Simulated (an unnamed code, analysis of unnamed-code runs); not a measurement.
# Interstitial Mn in Si: charge-transition level, PBE, part 2 of 2

How near does this set-up come to the measured charge-transition level? Subject: interstitial Mn in Si. Set-up: PBE, 64-site cell, measured lattice, 420 eV, k: the single point 1/4 1/4 1/4 then 2x2x2 shifted 0.5 0.5 0.5. The model is a cell of 64 host atoms with 1 Mn put in. The level is the Fermi energy at which two charge states have equal formation energy, after a correction for the images of the charge. The measured lattice removes the functional's error in the volume.

unnamed code; PBE, 64-site cell, measured lattice, 420 eV, k: the single point 1/4 1/4 1/4 then 2x2x2 shifted 0.5 0.5 0.5.

So far: The starting structure; Relaxation, charge +1.

## 3. Single point, charge +1

The relaxed structure is kept, and the final numbers are taken at the final level and k-points.

This step: plane-wave PAW DFT, PBE; single point of a defect supercell.

point0/input.yaml

```yaml
crystal:
  lattice:
    - [10.86192, 0.0, 0.0]
    - [0.0, 10.86192, 0.0]
    - [0.0, 0.0, 10.86192]
  atoms:
    - { symbol: Si, position: [0.000265538, 0.000146373, 0.249483648] }
    - { symbol: Si, position: [0.000809507, 0.249363443, 0.000770772] }
[... 20 atom lines left out ...]
    - { symbol: Si, position: [0.376393356, 0.624579671, 0.124741427] }
[... 14 atom lines left out ...]
    - { symbol: Si, position: [0.624712805, 0.376358178, 0.124720916] }
[... 10 atom lines left out ...]
    - { symbol: Si, position: [0.496318782, 0.496270221, 0.257639684] }
    - { symbol: Si, position: [0.49638024, 0.757427655, -0.003582909] }
    - { symbol: Si, position: [0.757666339, 0.49626235, -0.003658917] }
    - { symbol: Si, position: [0.751546549, 0.751383731, 0.251494156] }
    - { symbol: Si, position: [0.62469933, 0.62455308, 0.378721164] }
    - { symbol: Si, position: [0.624702911, 0.87857452, 0.124686261] }
    - { symbol: Si, position: [0.878790729, 0.624554827, 0.12467828] }
[... 4 atom lines left out ...]
    - { symbol: Si, position: [0.750126729, 0.750011006, 0.751569012] }
    - { symbol: Si, position: [0.62472835, 0.624588676, 0.876432772] }
[... 3 atom lines left out ...]
    - { symbol: Mn, position: [0.62416889, 0.623883779, 0.124127859], spin: 4.0 }
  host:
    repeats: [2, 2, 2]
    atoms:
      - { symbol: Si, position: [0.0, 0.0, 0.5] }
      - { symbol: Si, position: [0.0, 0.5, 0.0] }
      # ... 6 more atoms of the perfect host
total_charge: 1
basis:
  ecutwfc: 420
  xc_grid: 2
hamiltonian:
  xc: pbe
kpoints:
  mp_grid: { grid: [2, 2, 2], shift: [0.5, 0.5, 0.5] }
magnetization:
  spin_polarized: true
  initial_magnetization: 4
  spin_locking: { lock_magnetization: hard }
scf:
  occupations: { method: fermi_dirac, width: 0.01 }
  max_iter: 120
output:
  forces: true
  charged_corrections:
    epsilon: 12.9
    static_epsilon: 12.9
    defect_position: [0.625, 0.625, 0.125]
  eigenvalues: true
checkpoint:
  read: "../relax0.run"
  write: "../point0.run"
  compress: false
  write_wavefunctions: true
  write_every: 100000
```

The run is started by

```sh
> dft run input.yaml --threads 2 --pin off --max-ram 4710MiB --backend cpu --events-out ev --progress --plain --runs-dir out
```

Numbers of over 12 decimals in the logs are rounded to 6 here.

The program printed:

```text
[...]
Crystal: 65 atoms, lattice volume = 1281.504 Å³
Basis set: ecut = 420 eV, 25173 PW (Γ), exchange–correlation on 150×150×150 points (8 copies of the dense FFT grid, shifted against one another)
Bands: 202, of which v1, the nominal top of the filled ones, is band 135 counted from 1 (134 counted from 0)
Symmetry: 1 space group operations
[...]
k-points: 4 of 8 (time reversal used)
[...]
Stability of the state it starts from, as read at its close in the collinear treatment: not read negative (Ritz values of 1 − χ₀K, real part plus size of imaginary part, from 0.83 to 1.2, by its mixing steps under no symmetry); [...]
Starting moments: Σ|m| = 4 μB on 1 of 65 sites; this step starts from the density that it was given
[...]
iter 1 solved again at ethr=2.45e-5 eV; its pass at ethr=3.10e-3 eV (dr2=6.62e-2 eV) is discarded
[...]
atom   2  Si     0.02167353     0.02569614     0.02001871
  [... 20 atoms left out ...]
  atom  23  Si    -0.03373255    -0.01039093    -0.01077710
  [... 14 atoms left out ...]
  atom  38  Si    -0.00964118    -0.03482885    -0.01029634
  [... 10 atoms left out ...]
  atom  49  Si     0.02994859     0.02656390    -0.01295723
  atom  50  Si     0.02790126    -0.01190267     0.02732116
  atom  51  Si    -0.01355135     0.02719269     0.02947394
  atom  52  Si     0.15670498     0.15516381     0.15737163
  atom  53  Si    -0.05509075    -0.05426198    -0.02223206
  atom  54  Si    -0.05523338    -0.02127212    -0.05480177
  [... 6 atoms left out ...]
  atom  61  Si    -0.00959466    -0.01095124    -0.03460310
  [... 3 atoms left out ...]
  atom  65  Mn    -0.09750339    -0.09296668    -0.09591305
  max |Σ_I F_I| component: 1.35e-5 eV/Å
--- Charged-cell corrections in eV (Makov–Payne, q = +1.000 e, ε = 12.900) ---
[...]
E_corr1          = +0.145791  (monopole, q²α_M/2εL)
[...]
--- Band table (eV; the first three rows and the last of 8) ---
[...]
[... further k-points left out ...]
[key lines of the parts left out:]
SCF converged after 9 iterations
Magnetization: 4.0000 μB (137.0000 up, 133.0000 down)
Free energy (F): -44595.544893 eV
Fermi energy:    6.687338 (↑ 6.730523, ↓ 6.687338) eV
```

It took 5.3 min on 2 threads of Arm Neoverse V1, shared host; peak memory 3.5 GiB; 10 min of CPU time.

This step gave:

- free energy: -44595.5449 eV
- total moment: 4.000 μB
- integral of the absolute spin density: 4.463 μB
- spin contamination: 0.1655

The series, run alike:

| run | outcome | energy less the first (eV) | moment (μB) | time |
| --- | --- | --- | --- | --- |
| single point, charge +1 | converged | 0.0000 | 4.00 | 5.3 min |
| single point, charge 0 | converged | 6.7692 | 3.00 | 5.5 min |

## 4. Charge-transition levels

A charged cell feels its images and has its own zero of potential; this step corrects both and places the level between the host's band edges.

This step: place-levels on PBE runs: charge-transition levels with image-charge correction and potential alignment at the atomic sites.

levels.yaml

```yaml
host:
  run: host.point.run
  levels_from: { run: edges.run }
states: [point0.run, point1.run]
geometry_from:
  point0.run: relax0.run
  point1.run: relax1.run
  host.point.run: host.relax.run
```

The run is started by

```sh
> dft place-levels levels.yaml -- --threads 2 --pin off --max-ram 4710MiB
```

The program printed:

```text
(+1/0) 0.202 eV above the valence edge, 0.355 eV under the conduction edge
  edges by pbe of host.levels_from (edges.run), its mesh sampled to repeats of 26.88 Å (the valence edge +0.295 eV and the conduction edge -0.319 eV from those of the host's own run), gap 0.557 eV; the host is sampled to repeats of 30.72 Å
  the defect's cells are sampled to repeats of 30.72 Å, like sampling
  charge +1: -44595.2215 eV with its correction of +0.323 eV, at epsilon 12.9, aligned at sites: +0.1776 eV, mean over 34 atomic sites at or beyond 5.43 Å from the defect at [0.6250, 0.6250, 0.1250], with +0.000000 for the charge's moments and without [...]
  charge 0: +0.000 eV for its dipole among its images, +0.000 omitted
  of states[0] (point0.run): how wide its charge is, is not read beside other atoms or cores, and a band state would take no correction. [...]
```

It took 0.2 s on 2 threads.

Read from the output:

| Property | Result |
| --- | --- |
| gap | 0.5573 eV |

## 5. Outcome

```
static dielectric constant used                   : 12.9
band gap of the host                              : 0.56 eV
(plus 1/0) level below the conduction-band bottom : 0.35 eV
time of the whole chain                           : 28 min on 2 threads
```

(+1/0) level below the conduction-band bottom: computed 0.35 eV, measured 0.42 eV; 0.07 eV shallower than the measurement. The level is counted in a gap of 0.56 eV, and the correction is screened by a dielectric constant of 12.9 from a linear-response run on the host (PBE). Levels hang on the band edges, which semilocal functionals place too close together.

[Logs are printed without paths, hosts, clocks, repeated set-up lines and the standing remarks that a program may print on its own settings, such as how far it seeks lower states.]

[Hosts, paths, dates, database ids (printed as entryN), source tags and the programs' standing remarks are cut or masked in the printed files.]

[For some hosts the program warned that the k-mesh of the response run may be too coarse for force constants and the static dielectric constant; such warnings are not shown here.]
